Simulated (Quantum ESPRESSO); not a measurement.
# O K ELNES/XANES of Bi2TeO2 (C2) from DFT

What does one-electron theory with a core hole give for the O K edge of Bi2TeO2 (C2)?

Main program and level: Quantum ESPRESSO 7.5; X-ray absorption near-edge structure, plane-wave PAW PBEsol, one-electron final states by a Lanczos continued fraction, without spin-orbit coupling.

## 1. Set-up

It takes space group Fmm2 (No. 42, orthorhombic). Conventional cell: a = 5.641 Å, b = 12.746 Å, c = 5.641 Å, α = 90.00°, β = 90.00°, γ = 90.00°. Bi has 4 O at 2.34 Å and 4 Te at 3.42 to 3.45 Å nearest. Te has 8 Bi at 3.42 to 3.45 Å nearest. O has 4 Bi at 2.34 Å nearest. Farther neighbours and most contacts between anions are not listed. That group holds within 0.01 Å; judged at 0.001 Å it is C2 (No. 5).

## 2. Ground state of the crystal

The ground state comes first: it tells whether the system has a gap, which decides how the excited electron is treated.

The PAW data sets are made with ld1.x, with reconstruction data.

scf.in reads:

```
&control
   calculation='scf', prefix='x', pseudo_dir='../pp', outdir='tmp', tprnfor=.true.
/
&system
   ibrav=0, nat=5, ntyp=4, nbnd=29
   ecutwfc=50, ecutrho=510
   occupations='smearing', smearing='mv', degauss=0.015
/
&electrons
   conv_thr=5.0e-08, electron_maxstep=120
   mixing_beta=0.5
/
ATOMIC_SPECIES
Bi 1.0 Bi.pbesol-dn-kjpaw.UPF
Te 1.0 Te.pbesol-n-kjpaw.UPF
O3 1.0 O.pbesol-n-kjpaw.UPF
O 1.0 O.pbesol-n-kjpaw.UPF
CELL_PARAMETERS angstrom
  2.82056338 -2.82048611 0.00000000
  2.82056338 2.82048611 0.00000000
  -2.81149471 0.00000000 6.37278974
ATOMIC_POSITIONS crystal
Bi   0.34474649 0.34671675 0.69213103
Bi   0.65328325 0.65525351 0.30786897
Te   0.99558864 0.00441136 0.00000000
O3   0.24803162 0.75196838 0.50000000
O    0.74818802 0.25181198 0.50000000
K_POINTS automatic
7 7 4 0 0 0
```

Started as:

```console
$ OMP_NUM_THREADS=1 mpirun --oversubscribe --bind-to none -np 4 pw.x -nk 4 -in scf.in > scf.out
```

What it wrote:

```text
     [... banner and references ...]
using ibrav=0 with symmetry is DISCOURAGED, use correct ibrav instead

     G-vector sticks info
     --------------------

     Using Slab Decomposition

     bravais-lattice index     =            0
     lattice parameter (alat)  =       7.5378  a.u.
     unit-cell volume          =     684.2519 (a.u.)^3
     number of atoms/cell      =            5
     number of atomic types    =            4
     number of electrons       =        48.00
     number of Kohn-Sham states=           29
     kinetic-energy cutoff     =      50.0000  Ry
     charge density cutoff     =     510.0000  Ry
     scf convergence threshold =      5.0E-08
     mixing beta               =       0.5000
     number of iterations used =            8  plain     mixing
     Exchange-correlation= SLA  PW   PSX  PSC
                           (   1   4  10   8   0   0   0)

     celldm(1)=   7.537786  celldm(2)=   0.000000  celldm(3)=   0.000000
     celldm(4)=   0.000000  celldm(5)=   0.000000  celldm(6)=   0.000000

     crystal axes: (cart. coord. in units of alat)
               a(1) = (   0.707116  -0.707097   0.000000 )
               a(2) = (   0.707116   0.707097   0.000000 )
               a(3) = (  -0.704843   0.000000   1.597661 )

     reciprocal axes: (cart. coord. in units 2 pi/alat)
               b(1) = (  0.707097 -0.707116  0.311951 )
               b(2) = (  0.707097  0.707116  0.311951 )
               b(3) = ( -0.000000  0.000000  0.625915 )

     PseudoPot. #1 for Bi:     Pseudo is Projector augmented-wave + core cor, Zval = 15.0

     PseudoPot. #2 for Te:     Pseudo is Projector augmented-wave + core cor, Zval =  6.0

     ../pp/O.pbesol-n-kjpaw.UPF
     Pseudo is Projector augmented-wave + core cor, Zval =  6.0
     Shape of augmentation charge: PSQ
     Using radial grid of 1095 points,  4 beta functions with:
                l(1) =   0
                l(2) =   0
                l(3) =   1
                l(4) =   1
     Q(r) pseudized with 0 coefficients

     ../pp/O.pbesol-n-kjpaw.UPF
     Pseudo is Projector augmented-wave + core cor, Zval =  6.0
     Shape of augmentation charge: PSQ
     Using radial grid of 1095 points,  4 beta functions with:
                l(1) =   0
                l(2) =   0
                l(3) =   1
                l(4) =   1
     Q(r) pseudized with 0 coefficients

     atomic species   valence    mass     pseudopotential
     Bi               15.00     1.00000     Bi( 1.00)
     Te                6.00     1.00000     Te( 1.00)
     O3                6.00     1.00000     O ( 1.00)
     O                 6.00     1.00000     O ( 1.00)

      2 Sym. Ops. (no inversion) found

   Cartesian axes

     site n.     atom                  positions (alat units)
         1        Bi     tau(   1) = (   0.0011014   0.0013932   1.1057909  )
         2        Bi     tau(   2) = (   0.7082886   0.0013932   0.4918703  )
         3        Te     tau(   3) = (   0.7071165  -0.7008586   0.0000000  )
         4        O3     tau(   4) = (   0.3546950   0.3563322   0.7988306  )
         5        O      tau(   5) = (   0.3546950  -0.3509861   0.7988306  )

     number of k points=    60  Marzari-Vanderbilt smearing, width (Ry)=  0.0150
                       cart. coord. in units 2pi/alat
        k(    1) = (   0.0000000   0.0000000   0.0000000), wk =   0.0102041
        k(    2) = (   0.0000000   0.0000000   0.1564787), wk =   0.0204082
        k(    3) = (   0.0000000   0.0000000  -0.3129575), wk =   0.0102041
        k(    4) = (   0.1010139   0.1010166   0.0445645), wk =   0.0408163
        k(    5) = (   0.1010139   0.1010166   0.2010432), wk =   0.0408163
[...]
k(   58) = (  -0.0000000  -0.6060998  -0.0000000), wk =   0.0204082
        k(   59) = (  -0.0000000  -0.6060998   0.1564787), wk =   0.0408163
        k(   60) = (  -0.0000000  -0.6060998  -0.3129575), wk =   0.0204082

[...]
10.6300  13.0347  13.1396  13.1405  14.9363

          k = 0.0000 0.0000-0.3130 (  4082 PWs)   bands (ev):

[...]
10.8873  12.3379  12.4669  12.4677  14.7775

          k = 0.1010 0.1010 0.0446 (  4089 PWs)   bands (ev):

[...]
11.3961  12.7635  13.9962  14.0475  14.6690

          k = 0.1010 0.1010 0.2010 (  4088 PWs)   bands (ev):

[...]
11.6552  11.8718  12.9709  14.0793  15.0011

          k = 0.1010 0.1010-0.2684 (  4088 PWs)   bands (ev):

[...]
k = 0.1010 0.1010-0.1119 (  4086 PWs)   bands (ev):

[...]
k = 0.2020 0.2020 0.0891 (  4100 PWs)   bands (ev):

[...]
k = 0.2020 0.2020-0.2238 (  4104 PWs)   bands (ev):

[...]
k = 0.2020 0.2020-0.0673 (  4095 PWs)   bands (ev):

[...]
k =-0.2020-0.4041-0.0891 (  4085 PWs)   bands (ev):

[...]
k =-0.2020-0.4041 0.0673 (  4085 PWs)   bands (ev):

[...]
k =-0.2020-0.4041-0.4021 (  4074 PWs)   bands (ev):

[...]
k =-0.2020-0.4041-0.2456 (  4072 PWs)   bands (ev):

[...]
k =-0.1010-0.3030-0.0446 (  4087 PWs)   bands (ev):

[...]
k =-0.1010-0.3030 0.1119 (  4084 PWs)   bands (ev):

[...]
k =-0.1010-0.3030-0.3575 (  4100 PWs)   bands (ev):

[...]
k =-0.0000-0.2020 0.1565 (  4090 PWs)   bands (ev):

[...]
k = 0.4041 0.0000-0.1347 (  4081 PWs)   bands (ev):

[...]
k = 0.5051 0.1010-0.0901 (  4082 PWs)   bands (ev):

[...]
k =-0.1010-0.5051 0.1119 (  4086 PWs)   bands (ev):

[...]
k =-0.1010-0.5051-0.2010 (  4070 PWs)   bands (ev):

[...]
k = 0.0000-0.4041 0.0000 (  4090 PWs)   bands (ev):

[...]
k = 0.0000-0.4041 0.1565 (  4086 PWs)   bands (ev):

[...]
k = 0.0000-0.4041-0.3130 (  4072 PWs)   bands (ev):

[...]
k = 0.6061 0.0000 0.2674 (  4060 PWs)   bands (ev):

[...]
k = 0.6061 0.0000 0.4239 (  4061 PWs)   bands (ev):

[...]
k = 0.6061 0.0000-0.0456 (  4067 PWs)   bands (ev):

[...]
k = 0.6061 0.0000 0.1109 (  4064 PWs)   bands (ev):

[...]
k =-0.0000-0.6061-0.0000 (  4080 PWs)   bands (ev):

[...]
10.5894  12.2457  13.1656  13.6517  15.1583

          k =-0.0000-0.6061 0.1565 (  4061 PWs)   bands (ev):

[...]
11.4753  11.5284  12.7816  14.8720  15.0083

          k =-0.0000-0.6061-0.3130 (  4056 PWs)   bands (ev):

   -13.1667 -13.1530 -12.9827 -12.9706 -12.9506 -12.9362 -12.9344 -12.9338
   -12.9320 -12.9265  -7.9963  -7.8661  -1.2613  -0.9549   0.5055   4.3629
     5.0369   5.7370   6.0736   6.6244   7.7716   7.8422   8.0460   8.7021
    11.0366  12.6235  12.9775  13.6085  15.1307

     the Fermi energy is    10.5535 ev

!    total energy              =   -2229.19524587 Ry
     total all-electron energy =    -99984.420094 Ry
     estimated scf accuracy    <          3.6E-09 Ry
     smearing contrib. (-TS)   =      -0.00006261 Ry
     internal energy E=F+TS    =   -2229.19518326 Ry

     The total energy is F=E-TS. E is the sum of the following terms:
     one-electron contribution =    -147.42158489 Ry
     hartree contribution      =     109.99020500 Ry
     xc contribution           =     -95.70114767 Ry
     ewald contribution        =    -257.69004019 Ry
     one-center paw contrib.   =   -1838.37261551 Ry

     convergence has been achieved in  15 iterations

     Forces acting on atoms (cartesian axes, Ry/au):

     atom    1 type  1   force =    -0.00000896    0.00014177    0.00781118
     atom    2 type  1   force =     0.00000896    0.00014177   -0.00781118
     atom    3 type  2   force =    -0.00000000   -0.00076520   -0.00000000
     atom    4 type  3   force =     0.00000000    0.00022552    0.00000000
     atom    5 type  4   force =    -0.00000000    0.00025614   -0.00000000

     Total force =     0.011080     Total SCF correction =     0.000091

     XML data file, charge density, pseudopotentials, collected wavefunctions

=------------------------------------------------------------------------------=
   JOB DONE.
=------------------------------------------------------------------------------=
```

Run time: 50 s. Hardware: 4 MPI ranks of Intel Xeon 6975P-C (Granite Rapids), shared host; peak memory 0.26 GiB.

Absorbing atoms carry a label of their own (element plus a letter or digit), as the spectrum program needs them as separate species.

The mesh shows no gap, so the system is treated as a metal and the core electron is put at the Fermi level (neutral cell).

## 3. Spectrum without a core hole, O atom 4

Without a hole the spectrum is the empty density of states of the right symmetry on the absorber, weighted by matrix elements. It needs only the small cell and serves as the baseline.

The absorber has 4 Bi at 2.34 Å (tetrahedral, site symmetry 2).

xspectra.in reads:

```
&input_xspectra
   calculation='xanes_dipole', edge='K'
   prefix='x', outdir='tmp', xiabs=3, xe0=10.5535
   xonly_plot=.false., x_save_file='xanes.sav'
   xniter=3000, xcheck_conv=20, xerror=0.005
   xcoordcrys=.false., xepsilon(1)=1, xepsilon(2)=0, xepsilon(3)=0
/
&plot
   xnepoint=413, xemin=-10, xemax=45, terminator=.true., cut_occ_states=.true.
   xgamma=0.4
/
&pseudos
   filecore='../O.wfc'
/
&cut_occ
   cut_desmooth=0.1, cut_stepl=0.05, cut_stepu=0.05, cut_ierror=1e-5
/
8 8 5 0 0 0
```

Started as:

```console
$ OMP_NUM_THREADS=1 mpirun --oversubscribe --bind-to none -np 4 xspectra.x -nk 4 -in xspectra.in > xspectra.out
```

What it wrote:

```text
     [... banner and references ...]
Reading input_file

     calculation: xanes_dipole

     xepsilon  [cartesian coordinates]:   1.000000   0.000000   0.000000

     xonly_plot: FALSE
        => complete calculation: Lanczos + spectrum plot

     filecore (core-wavefunction file): ../O.wfc

     main plot parameters:
        cut_occ_states: TRUE
        gamma_mode:  constant
        -> using xgamma [eV]:  0.40
        xemin [eV]: -10.00
        xemax [eV]:  45.00
        xnepoint:  413
        xe0 [eV]:  10.553500 (energy zero read in input file)

[...]
Results of STEP 1 successfully written in x_save_file
     x_save_file name:
     ->  xanes.sav
     x_save_file version:  2

     ... End STEP 1 ...

     ... Begin STEP 2 ...

     The spectrum is calculated using the following parameters:
        xe0 [eV]:   10.5535
        the occupied states are elimintate from the spectrum
        xemin [eV]: -10.00
        xemax [eV]:  45.00
        xnepoint:  413
        constant broadening parameter [eV]:    0.400
        Core level energy [eV]:  -543.1
         (from electron binding energy of neutral atoms in X-ray data booklet)

     Cross-section successfully written in xanes.dat

     ... End STEP 2 ...

                                END JOB XSpectra
```

The job ended after 3.1 min (4 MPI ranks; peak memory 0.22 GiB; 12 min of CPU time).

The O K spectrum, O atom 4, no core hole (energy from the energy zero of the input (xe0, at the border of filled and empty states); intensity scaled to a mean of 1 over the first 20 eV; the points at xe0, where the cut of filled states can leave a spike, are interpolated; polarised curves are means over the symmetry-equivalent atoms):

```tsv
E (eV)	isotropic	ε ∥ x	ε ∥ z
-2.0	0.06	0.06	0.06
-1.5	0.08	0.08	0.08
-1.0	0.10	0.10	0.10
-0.5	0.14	0.15	0.13
0.0	0.24	0.25	0.22
0.5	0.41	0.44	0.36
1.0	0.76	0.80	0.67
1.5	1.33	1.38	1.20
2.0	1.93	1.86	2.09
2.5	2.22	2.16	2.33
3.0	2.25	2.26	2.23
3.5	2.34	2.43	2.15
4.0	2.46	2.54	2.28
4.5	2.35	2.42	2.21
5.0	1.70	1.58	1.92
5.5	0.98	0.82	1.31
6.0	0.66	0.56	0.85
6.5	0.54	0.52	0.57
7.0	0.44	0.45	0.42
7.5	0.40	0.41	0.39
8.0	0.62	0.65	0.55
8.5	0.75	0.80	0.65
9.0	0.80	0.84	0.70
9.5	0.89	0.95	0.79
10.0	0.97	1.06	0.78
10.5	0.85	0.88	0.80
11.0	0.74	0.75	0.71
11.5	0.72	0.76	0.65
12.0	0.67	0.73	0.56
12.5	0.59	0.65	0.47
13.0	0.52	0.57	0.42
13.5	0.54	0.61	0.40
14.0	0.68	0.79	0.46
14.5	1.06	1.26	0.66
15.0	1.27	1.47	0.87
15.5	1.26	1.31	1.15
16.0	1.09	1.04	1.19
16.5	0.90	0.80	1.10
17.0	0.74	0.67	0.89
17.5	0.69	0.59	0.87
18.0	0.69	0.61	0.84
18.5	0.64	0.61	0.69
19.0	0.60	0.59	0.64
19.5	0.62	0.58	0.70
20.0	0.57	0.56	0.61
20.5	0.54	0.53	0.57
21.0	0.55	0.51	0.61
21.5	0.57	0.52	0.68
22.0	0.57	0.49	0.73
22.5	0.60	0.48	0.85
23.0	0.65	0.50	0.95
23.5	0.63	0.51	0.89
24.0	0.66	0.54	0.92
24.5	0.77	0.64	1.04
25.0	0.85	0.70	1.13
25.5	0.84	0.72	1.08
26.0	0.91	0.83	1.07
26.5	0.86	0.84	0.92
27.0	0.83	0.85	0.80
27.5	0.78	0.85	0.65
28.0	0.85	1.00	0.55
28.5	0.86	1.07	0.44
29.0	0.82	1.02	0.42
29.5	0.82	0.98	0.48
30.0	0.84	0.96	0.61
30.5	0.88	1.00	0.66
31.0	0.84	0.94	0.63
31.5	0.71	0.77	0.60
32.0	0.62	0.65	0.55
```

Main maxima below 24 eV (height): 4.2 eV (2.48), 9.9 eV (0.98) and 15.4 eV (1.28). A K edge sees empty p states on the absorber.

## 4. Another broadening

The final state's lifetime shortens with energy, so measured features broaden above the edge; the saved Lanczos coefficients are redrawn with a width that grows.

xspectra_plot.in reads:

```
&input_xspectra
   calculation='xanes_dipole', edge='K'
   prefix='x', outdir='tmp', xiabs=3, xe0=10.5535
   xonly_plot=.true., x_save_file='xanes.sav'
   xniter=3000, xcheck_conv=20, xerror=0.005
   xcoordcrys=.false., xepsilon(1)=1, xepsilon(2)=0, xepsilon(3)=0
/
&plot
   xnepoint=413, xemin=-10, xemax=45, terminator=.true., cut_occ_states=.true.
   gamma_mode='variable', gamma_energy(1)=4, gamma_energy(2)=25, gamma_value(1)=0.3, gamma_value(2)=2.5
/
&pseudos
   filecore='../O.wfc'
/
&cut_occ
   cut_desmooth=0.1, cut_stepl=0.05, cut_stepu=0.05, cut_ierror=1e-5
/
8 8 5 0 0 0
```

Started as:

```console
$ OMP_NUM_THREADS=1 xspectra.x -in xspectra_plot.in > xspectra_plot.out
```

What it wrote:

```text
     [... banner and references ...]
Reading input_file
     -------------------------------------------------------------------------

     calculation: xanes_dipole

     xonly_plot: TRUE
        => only the spectrum plot

     main plot parameters:
        cut_occ_states: TRUE
        gamma_mode:  variable
        -> first, constant up to point ( 4.00, 0.30) [eV]
        -> then, linear up to point (25.00, 2.50) [eV]
        -> finally, constant up to xemax
        xemin [eV]: -10.00
        xemax [eV]:  45.00
        xnepoint:  413
[...]
xemin [eV]: -10.00
        xemax [eV]:  45.00
        xnepoint:  413
        energy-dependent broadening parameter:
         -> first, constant up to point ( 4.00, 0.30) [eV]
         -> then, linear up to point (25.00, 2.50) [eV]
         -> finally, constant up to xemax
        Core level energy [eV]:  -543.1
         (from electron binding energy of neutral atoms in X-ray data booklet)

     Cross-section successfully written in xanes.dat

     -------------------------------------------------------------------------
                                END JOB XSpectra
     -------------------------------------------------------------------------
[key lines of the parts left out:]
Fermi level [eV]:  10.9128
```

It took 12 s on 1 MPI rank; peak memory 0.05 GiB.

With a Lorentzian half width 0.3 eV up to 4 eV, rising linearly to 2.5 eV at 25 eV, the maxima are 4.2 eV (2.60), 9.9 eV (0.85) and 15.2 eV (0.92).

## 5. Supercell without a hole, the energy reference

The photon energy needs a difference of total energies, so the cell and mesh of the coming hole run are first run without a hole.

scf.in reads:

```
&control
   calculation='scf', prefix='x', pseudo_dir='../pp', outdir='tmp', tprnfor=.true.
/
&system
   ibrav=0, nat=10, ntyp=3, nbnd=59
   ecutwfc=50, ecutrho=510
   occupations='smearing', smearing='mv', degauss=0.015
/
&electrons
   conv_thr=1.0e-07, electron_maxstep=120
   mixing_beta=0.5
/
ATOMIC_SPECIES
Bi 1.0 Bi.pbesol-dn-kjpaw.UPF
Te 1.0 Te.pbesol-n-kjpaw.UPF
O 1.0 O.pbesol-n-kjpaw.UPF
CELL_PARAMETERS angstrom
  0.00000000 5.64097222 0.00000000
  -5.64112676 0.00000000 0.00000000
  0.00906866 -2.82048611 6.37278974
ATOMIC_POSITIONS crystal
Bi   0.34705064 0.00033390 0.69213103
Bi   0.84705065 0.50033390 0.69213103
Bi   0.15491962 0.49966610 0.30786897
Bi   0.65491961 0.99966610 0.30786897
Te   0.50441136 0.50000000 0.00000000
Te   0.00441136 0.00000000 0.00000000
O    0.50196838 0.75000000 0.50000000
O    0.00196839 0.25000000 0.50000000
O    0.00181198 0.75000000 0.50000000
O    0.50181198 0.25000000 0.50000000
K_POINTS automatic
5 5 5 0 0 0
```

Started as:

```console
$ OMP_NUM_THREADS=1 mpirun --oversubscribe --bind-to none -np 4 pw.x -nk 4 -in scf.in > scf.out
```

What it wrote:

```text
     [... banner and references ...]
[banner, memory and clock lines left out]
Found identity + ( -0.5000 -0.5000  0.0000) symmetry
     This is a supercell, fractional translations are disabled
     using ibrav=0 with symmetry is DISCOURAGED, use correct ibrav instead

     G-vector sticks info

     bravais-lattice index     =            0
     lattice parameter (alat)  =      10.6599  a.u.
     unit-cell volume          =    1368.5038 (a.u.)^3
[...]
atom    1 type  1   force =    -0.00001331    0.00017140    0.00773623
     atom    2 type  1   force =    -0.00001268    0.00016802    0.00773906
     atom    3 type  1   force =     0.00001268    0.00016802   -0.00773906
[...]
atom    9 type  3   force =    -0.00000048    0.00025661   -0.00000070
     atom   10 type  3   force =     0.00000048    0.00025661    0.00000070

     Total force =     0.015530     Total SCF correction =     0.000317

     XML data file, charge density, pseudopotentials, collected wavefunctions
[key lines of the parts left out:]
!    total energy              =   -4458.39138598 Ry
the Fermi energy is    10.4821 ev
convergence has been achieved in  13 iterations
```

Run time: 2.3 min. Hardware: 4 MPI ranks; peak memory 0.46 GiB.

Reference energy: -2720714.686 eV with the cores included.

(Part 1 of 4 ends here.)

[Banner, clock and machine lines of the logs are left out without a mark of their own.]

[Logs are printed without paths, hosts, clocks, repeated set-up lines and the standing remarks that a program may print on its own settings, such as how far it seeks lower states.]

[Hosts, paths, dates, database ids (printed as entryN), source tags and the programs' standing remarks are cut or masked in the printed files.]

[Lists of maxima count a maximum above −3 eV only where it reaches 4 % of the highest in the window and stands out from its surroundings by 2 % of it (1.5 % where it reaches 55 %); shoulders and weaker maxima are passed over, and of the rest the first, up to two pre-edge ones and the few strongest are named.]
